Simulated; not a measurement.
# λ, α²F and ρ(T) of MoP (P-6m2)

Question: is the lattice of MoP (P-6m2) stable, and if so, what are its coupling constant and resistivity?

Calculated with an electronic-structure code; DFT PBE, scalar-relativistic, plane waves, PAW.

**What experiment says.**

For MoP (single crystal grown by chemical vapor transport), “Extremely high conductivity observed in the triple point topological metal MoP” (2019, pmc:6554310) gives, by specific heat: Sommerfeld coefficient γ (electronic specific heat coefficient) 2.37 mJ/(mol K²).

Most raw output is cut from this account.

## (1) The starting structure

The structure is hexagonal, space group P-6m2 (No. 187). The conventional cell has a = 3.223 Å, b = 3.223 Å, c = 3.191 Å, α = 90.00°, β = 90.00°, γ = 120.00°. Mo has 6 P at 2.45 Å nearest. Nearest to P lie 6 Mo at 2.45 Å. Farther neighbours are not listed.

## (2) Relaxing cell and atoms

The structure is brought to rest under this functional.

File input.yaml:

```yaml
crystal:
  lattice:
    - [3.223, 0.0, 0.0]
    - [-1.6115, 2.7911998764, 0.0]
    - [0.0, 0.0, 3.191]
  atoms:
    - { symbol: Mo, position: [0.0, 0.0, 0.0] }
    - { symbol: P, position: [0.3333333333, 0.6666666667, 0.5] }
kpoints:
  mp_grid: { grid: [12, 12, 10] }
hamiltonian:
  xc: pbe
scf:
  occupations: { method: gaussian, width: 0.1 }
output:
  forces: true
  stress: true
  eigenvalues: true
relax:
  adjacent_minimum: "off"
  f_tol: 0.005
  max_steps: 80
  cell: { stress_tol: 0.05 }
```

Started as:

```
$ dft run input.yaml --threads 4 --pin off --max-ram 10240MiB --backend cpu --events-out ev --progress --plain --runs-dir out
```

Wall time 5.6 s (4 threads of Arm Neoverse V2, shared host); peak memory 0.38 GiB; 21 s of CPU time.

Relaxation path:

| step | energy less that of the first step (eV) | largest force component (eV/Å) | pressure (GPa) | volume (Å³) |
| --- | --- | --- | --- | --- |
| 1 | 0.0000 | 0.0000 | 2.65 | 28.71 |
| 2 | -0.0017 | 0.0000 | -0.75 | 29.20 |
| 3 | -0.0030 | 0.0000 | 0.01 | 29.06 |
| 4 | -0.0030 | 0.0000 | 0.00 | 29.06 |
| 5* | -0.0031 | 0.0000 | 0.01 | 29.06 |

Relaxation steps marked * repeat the geometry before them on a plane-wave basis chosen anew for their cell, so energy and pressure can jump there.

Forces are held to the 12 operations that the run works with; a distortion that breaks them can't arise in this run.

| conventional cell, symmetrised | before | after | change |
| --- | --- | --- | --- |
| a (Å) | 3.223 | 3.241 | +0.6 % |
| b (Å) | 3.223 | 3.241 | +0.6 % |
| c (Å) | 3.191 | 3.194 | +0.1 % |
| volume (Å³/atom) | 14.35 | 14.53 | +1.2 % |

The relaxed structure:

```xyz
2
Lattice="3.2413 0.0000 0.0000 -1.6207 2.8071 0.0000 0.0000 0.0000 3.1942" Properties=species:S:1:pos:R:3 pbc="T T T"
Mo    0.0000    0.0000    0.0000
P     0.0000    1.8714    1.5971
```

This step gave:

```
pressure          : 0.005204 GPa
volume per atom   : 14.53 Å³
metallic on mesh  : yes
gap on the k-mesh : 0 eV
```

The largest force is now zero by symmetry and the largest stress component 0.0061 GPa.

## (3) Tight relaxation

No force is left; the cell is relaxed once more with another smearing and tight thresholds.

input.yaml, the sections that differ from step 2:

```yaml
crystal:
  lattice:
    - [3.2413437326, 0.0, 0.0]
    - [-1.6206718663, 2.8070860149, 0.0]
    - [0.0, 0.0, 3.1941816377]
  atoms:
    - { symbol: Mo, position: [0.0, 0.0, 0.0] }
    - { symbol: P, position: [0.3333333333, 0.6666666667, 0.5] }
scf:
  occupations: { method: methfessel_paxton, width: 0.2 }
relax:
  adjacent_minimum: "off"
  f_tol: 0.001
  max_steps: 60
  cell: { stress_tol: 0.01 }
# kpoints, hamiltonian, output: as in step 2
```

It took 3.2 s on 4 threads; peak memory 0.38 GiB; 12 s of CPU time.

Little changed from the start: no atom moved by 0.005 Å and no cell edge by 0.1 %.

Numbers from this step:

```
pressure : 0.004629 GPa
```

The largest force is now zero by symmetry and the largest stress component 0.0068 GPa, small enough for phonons.

## (4) Lattice stability: q 2×2×2, k 6×6×6

Before any scattering is computed, the phonons show whether the structure is a minimum.

File input.yaml:

```yaml
crystal:
  lattice:
    - [3.2411872066, 0.0, 0.0]
    - [-1.6205936033, 2.8069504594, 0.0]
    - [0.0, 0.0, 3.1941829959]
  atoms:
    - { symbol: Mo, position: [0.0, 0.0, 0.0] }
    - { symbol: P, position: [0.3333333333, 0.6666666667, 0.5] }
kpoints:
  mp_grid: { grid: [6, 6, 6] }
hamiltonian:
  xc: pbe
scf:
  occupations: { method: methfessel_paxton, width: 0.2 }
output:
  eigenvalues: true
phonons:
  method: dfpt
  qmesh: [2, 2, 2]
  temperatures: { t_max: 1000, t_step: 50 }
  qpath:
    path:
      - [[0.0, 0.0, 0.0], [0.5, 0.0, 0.0], [0.33333333, 0.33333333, 0.0], [0.0, 0.0, 0.0], [0.0, 0.0, 0.5], [0.5, 0.0, 0.5], [0.33333333, 0.33333333, 0.5], [0.0, 0.0, 0.5]]
      - [[0.5, 0.0, 0.5], [0.5, 0.0, 0.0]]
      - [[0.33333333, 0.33333333, 0.5], [0.33333333, 0.33333333, 0.0]]
    npoints: 10
```

Run time: 8.7 s. Hardware: 4 threads; peak memory 0.41 GiB; 32 s of CPU time.

This step gave:

```
zero point energy                                                              : 0.1041 eV/cell
share of imaginary modes in the plain interpolation between solved wavevectors : 0
highest frequency, solved or plainly interpolated                              : 430.2 cm⁻¹
Debye temperature (second moment)                                              : 555 K
```

Solved on the 2×2×2 mesh alone; all other wavevectors are interpolated. The phonon branches at the labelled points (cm⁻¹):

| point | branch 1 | branch 2 | branch 3 | branch 4 | branch 5 | branch 6 |
| --- | --- | --- | --- | --- | --- | --- |
| Γ | 0 | 0 | 0 | 399 | 400 | 400 |
| halfway | 84 | 130 | 159 | 377 | 389 | 414 |
| M | 121 | 195 | 221 | 347 | 376 | 430 |
| halfway | 149 | 200 | 221 | 344 | 381 | 422 |
| K | 173 | 206 | 223 | 340 | 387 | 412 |
| halfway | 106 | 146 | 173 | 371 | 388 | 415 |
| Γ | 0 | 0 | 0 | 399 | 400 | 400 |
| halfway | 111 | 111 | 186 | 360 | 360 | 409 |
| A | 193 | 193 | 268 | 295 | 295 | 416 |
| halfway | 186 | 201 | 242 | 319 | 352 | 408 |
| L | 173 | 209 | 236 | 341 | 387 | 403 |
| halfway | 166 | 215 | 233 | 348 | 388 | 402 |
| H | 160 | 219 | 232 | 356 | 388 | 402 |
| halfway | 181 | 205 | 239 | 326 | 360 | 407 |
| A | 193 | 193 | 268 | 295 | 295 | 416 |
| jump to L | 173 | 209 | 236 | 341 | 387 | 403 |
| halfway | 166 | 187 | 230 | 362 | 377 | 407 |
| M | 121 | 195 | 221 | 347 | 376 | 430 |
| jump to H | 160 | 219 | 232 | 356 | 388 | 402 |
| halfway | 188 | 192 | 224 | 376 | 385 | 387 |
| K | 173 | 206 | 223 | 340 | 387 | 412 |

Lowest modes at the softest wavevector of the mesh. Modes at q = (0.000, 0.500, 0.000), with each element's share of the kinetic energy:

| mode | frequency (cm⁻¹) | Mo % | P % |
| --- | --- | --- | --- |
| 1 | 121.1 | 74 | 26 |
| 2 | 194.6 | 95 | 5 |
| 3 | 220.8 | 100 | 0 |
| 4 | 347.1 | 5 | 95 |
| 5 | 376.4 | 26 | 74 |
| 6 | 430.2 | 0 | 100 |

Displacements in mode 1 (121.1 cm⁻¹), the largest set to 1, in the home cell:
```
Mo1  0.96  0.00  0.00
P2  -1.00  0.00  0.00
```

Displacements in mode 6 (430.2 cm⁻¹), the largest set to 1, in the home cell:
```
Mo1  0.00  0.04  0.00
P2   0.00 -1.00  0.00
```

Among the solved wavevectors the lowest mode, translations apart, is 121 cm⁻¹, so these are real on this k mesh.

## (5) Electron–phonon run: q 2×2×2, k 6×6×6, scattering 12×12×8

A first run on coarse meshes.

input.yaml, as its differences from that of step 4:

```diff
@@ -26 +26,6 @@
     npoints: 10
+  electrical_resistivity:
+    mesh: [12, 12, 8]
+    temperatures: [20.0, 50.0, 80.0, 100.0, 150.0, 200.0, 273.0, 300.0, 400.0, 500.0, 600.0, 800.0]
+  superconductivity: { mesh: [12, 12, 8], eliashberg_equations: false }
+  electron_occupations: "off"
```

Run time: 23 s. Hardware: 4 threads; peak memory 0.5 GiB; 85 s of CPU time.

This step gave:

```yaml
resistivity_at_300_k: 12.23 μΩ cm, mean of the axes
coupling_constant_lambda: 0.2629
density_of_states_at_the_fermi_level: 0.3817 states/eV a spin and cell
log_mean_phonon_energy_omega_log: 26.68 meV
transport_coupling_constant_lambda_tr: 0.309, 0.309, 0.3176 (xx, yy, zz)
drude_plasma_energy: 5.068, 5.068, 5.31 eV (xx, yy, zz)
resistivity_times_mean_free_path: 12.36, 12.36, 12.11 × 10⁻¹⁶ Ω m² (xx, yy, zz)
second_moment_phonon_energy_omega: 31.77 meV
coupling_lambda_by_branch: 0.0812, 0.0667, 0.0383, 0.0242, 0.0214, 0.0311 (branches by rank of frequency)
```

Some points of the scattering mesh along the symmetry lines, up to three branches each (those of largest λ), at most 39 rows; the frequencies are those of the scattering step, which can differ from the solved and plainly interpolated ones; single rows converge slowly. Mode couplings:

| q1 | q2 | q3 | branch | ħω (meV) | λ_q | half width (meV) |
| --- | --- | --- | --- | --- | --- | --- |
| 0.3333 | 0 | 0 | 1 | 12.86 | 0.052 | 0.0103 |
| 0.3333 | 0 | 0 | 3 | 23.93 | 0.128 | 0.0882 |
| 0.3333 | 0 | 0 | 6 | 52.32 | 0.0465 | 0.153 |
| 0.3333 | 0.3333 | 0 | 1 | 21.42 | 0.312 | 0.171 |
| 0.3333 | 0.3333 | 0 | 3 | 27.67 | 0.107 | 0.0982 |
| 0.3333 | 0.3333 | 0 | 4 | 42.16 | 0.0427 | 0.0909 |
| 0 | 0 | 0.125 | 3 | 12.35 | 0.0478 | 0.00873 |
| 0 | 0 | 0.125 | 4 | 48.27 | 0.0267 | 0.0746 |
| 0 | 0 | 0.125 | 6 | 49.91 | 0.0311 | 0.093 |
| 0.0833 | 0 | 0.5 | 1 | 23.86 | 0.0114 | 0.00778 |
| 0.0833 | 0 | 0.5 | 3 | 32.25 | 0.0541 | 0.0675 |
| 0.0833 | 0 | 0.5 | 6 | 51.4 | 0.0579 | 0.183 |
| 0.4167 | 0 | 0.5 | 1 | 21.66 | 0.154 | 0.0865 |
| 0.4167 | 0 | 0.5 | 2 | 25.82 | 0.0355 | 0.0284 |
| 0.4167 | 0 | 0.5 | 3 | 29.28 | 0.0199 | 0.0205 |
| 0.25 | 0.25 | 0.5 | 1 | 20.7 | 0.0935 | 0.048 |
| 0.25 | 0.25 | 0.5 | 2 | 26.62 | 0.101 | 0.0856 |
| 0.25 | 0.25 | 0.5 | 6 | 49.95 | 0.0309 | 0.0924 |
| 0.5 | 0 | 0.375 | 1 | 21.88 | 0.149 | 0.0853 |
| 0.5 | 0 | 0.375 | 2 | 24.31 | 0.0491 | 0.0348 |
| 0.5 | 0 | 0.375 | 3 | 29.28 | 0.0216 | 0.0222 |
| 0.3333 | 0.3333 | 0.5 | 1 | 19.86 | 0.034 | 0.0161 |
| 0.3333 | 0.3333 | 0.5 | 2 | 27.14 | 0.149 | 0.131 |
| 0.3333 | 0.3333 | 0.5 | 6 | 49.8 | 0.0249 | 0.0742 |
| 0.3333 | 0.3333 | 0 | 1 | 21.42 | 0.312 | 0.171 |
| 0.3333 | 0.3333 | 0 | 3 | 27.67 | 0.107 | 0.0982 |
| 0.3333 | 0.3333 | 0 | 4 | 42.16 | 0.0427 | 0.0909 |

By its own test the run is not converged in the mesh. λ = 0.263 and 12.2 μΩ cm at 300 K. The run's own test puts 144 % between its two finest meshes on the component of the resistivity at 300 K that moves most, so it is not converged. By the run's own test λ moves by 19 % between its two finest scattering meshes.

## (6) Resistivity: q 3×3×2, k 9×9×8, scattering 12×12×12

The next rung changes the q mesh, which sets the reach of the force constants and couplings; the k mesh of the density and its response; the scattering mesh, which samples the Fermi surface.

input.yaml, the sections that differ from step 5:

```yaml
kpoints:
  mp_grid: { grid: [9, 9, 8] }
phonons:
  method: dfpt
  qmesh: [3, 3, 2]
  temperatures: { t_max: 1000, t_step: 50 }
  qpath:
    path:
      - [[0.0, 0.0, 0.0], [0.5, 0.0, 0.0], [0.33333333, 0.33333333, 0.0], [0.0, 0.0, 0.0], [0.0, 0.0, 0.5], [0.5, 0.0, 0.5], [0.33333333, 0.33333333, 0.5], [0.0, 0.0, 0.5]]
      - [[0.5, 0.0, 0.5], [0.5, 0.0, 0.0]]
      - [[0.33333333, 0.33333333, 0.5], [0.33333333, 0.33333333, 0.0]]
    npoints: 10
  electrical_resistivity:
    mesh: [12, 12, 12]
    temperatures: [20.0, 50.0, 80.0, 100.0, 150.0, 200.0, 273.0, 300.0, 400.0, 500.0, 600.0, 800.0]
  superconductivity: { mesh: [12, 12, 12] }
# crystal, hamiltonian, scf, output: as in step 5
```

Run time: 60 s. Hardware: 4 threads; peak memory 0.57 GiB.

Numbers from this step:

| Item | Value |
| --- | --- |
| zero point energy | 0.1038 eV/cell |
| highest frequency, solved or plainly interpolated | 433.5 cm⁻¹ |
| Debye temperature (second moment) | 552 K |
| resistivity at 300 K | 11.87 μΩ cm, mean of the axes |
| coupling constant λ | 0.2714 |
| density of states at the Fermi level | 0.3987 states/eV a spin and cell |
| log mean phonon energy ħω_log | 27.43 meV |
| transport coupling constant λ_tr | 0.3147, 0.3147, 0.3315 (xx, yy, zz) |
| Drude plasma energy | 4.985, 4.985, 6.049 eV (xx, yy, zz) |
| resistivity times mean free path | 13.05, 13.05, 8.986 × 10⁻¹⁶ Ω m² (xx, yy, zz) |
| second-moment phonon energy ħω₂ | 32.29 meV |
| coupling λ by branch | 0.0924, 0.0542, 0.0396, 0.0281, 0.0233, 0.0339 (branches by rank of frequency) |

Phonon-limited, linearised Boltzmann equation on a 12x12x12 mesh. Resistivity against temperature; values in μΩ cm:

| temperature (K) | along x | along z |
| --- | --- | --- |
| 20 | 7.2e-4 | 8.7e-4 |
| 50 | 0.184 | 0.121 |
| 80 | 1.06 | 0.637 |
| 100 | 1.97 | 1.18 |
| 150 | 4.74 | 2.94 |
| 200 | 7.67 | 4.93 |
| 273 | 11.8 | 7.84 |
| 300 | 13.4 | 8.90 |
| 400 | 18.8 | 12.8 |
| 500 | 24.1 | 16.6 |
| 600 | 29.2 | 20.4 |
| 800 | 39.3 | 28.0 |

Some states were left unconverged by the eigensolver. By its own test the run is not converged in the mesh. λ = 0.271 and 11.9 μΩ cm at 300 K, against 0.263 and 12.2 in the run with q 2×2×2, k 6×6×6, scattering 12×12×8 (+3.2 % and -2.9 %). The run's own test puts 65 % between its two finest meshes on the component of the resistivity at 300 K that moves most, more than that change. By the run's own test λ moves by 12 % between its two finest scattering meshes.

## (7) Coupling and resistivity: q 3×3×3, k 9×9×9, scattering 18×18×12

The next rung changes the q mesh, which sets the reach of the force constants and couplings; the k mesh of the density and its response; the scattering mesh, which samples the Fermi surface; the phonon self-energy between the q points, now taken in.

input.yaml, the sections that differ from step 6:

```yaml
kpoints:
  mp_grid: { grid: [9, 9, 9] }
phonons:
  method: dfpt
  qmesh: [3, 3, 3]
  temperatures: { t_max: 1000, t_step: 50 }
  qpath:
    path:
      - [[0.0, 0.0, 0.0], [0.5, 0.0, 0.0], [0.33333333, 0.33333333, 0.0], [0.0, 0.0, 0.0], [0.0, 0.0, 0.5], [0.5, 0.0, 0.5], [0.33333333, 0.33333333, 0.5], [0.0, 0.0, 0.5]]
      - [[0.5, 0.0, 0.5], [0.5, 0.0, 0.0]]
      - [[0.33333333, 0.33333333, 0.5], [0.33333333, 0.33333333, 0.0]]
    npoints: 10
  electrical_resistivity:
    mesh: [18, 18, 12]
    temperatures: [20.0, 50.0, 80.0, 100.0, 150.0, 200.0, 273.0, 300.0, 400.0, 500.0, 600.0, 800.0]
  superconductivity: { mesh: [18, 18, 12] }
# crystal, hamiltonian, scf, output: as in step 6
```

It took 2.8 min on 4 threads; peak memory 2.3 GiB.

Numbers from this step:

| Item | Value |
| --- | --- |
| zero point energy | 0.1043 eV/cell |
| highest frequency, solved or plainly interpolated | 433.9 cm⁻¹ |
| Debye temperature (second moment) | 554 K |
| resistivity at 300 K | 11.4 μΩ cm, mean of the axes |
| coupling constant λ | 0.2678 |
| density of states at the Fermi level | 0.4037 states/eV a spin and cell |
| log mean phonon energy ħω_log | 27.99 meV |
| transport coupling constant λ_tr | 0.3087, 0.3087, 0.3364 (xx, yy, zz) |
| Drude plasma energy | 5.056, 5.056, 6.03 eV (xx, yy, zz) |
| resistivity times mean free path | 12.73, 12.73, 9.091 × 10⁻¹⁶ Ω m² (xx, yy, zz) |
| second-moment phonon energy ħω₂ | 32.83 meV |
| coupling λ by branch | 0.0891, 0.0564, 0.0353, 0.0266, 0.0225, 0.0378 (branches by rank of frequency) |

By its own test the run is not converged in the mesh. λ = 0.268 and 11.4 μΩ cm at 300 K, against 0.271 and 11.9 in the run with q 3×3×2, k 9×9×8, scattering 12×12×12 (-1.3 % and -4.0 %). The run's own test puts 65 % between its two finest meshes on the component of the resistivity at 300 K that moves most, more than that change. By the run's own test λ moves by 13 % between its two finest scattering meshes.

(Part 1 of 2 ends here.)

[Logs are printed without paths, hosts, clocks, repeated set-up lines and the standing remarks that a program may print on its own settings, such as how far it seeks lower states.]

[Hosts, paths, dates, database ids (printed as entryN), source tags and the programs' standing remarks are cut or masked in the printed files.]
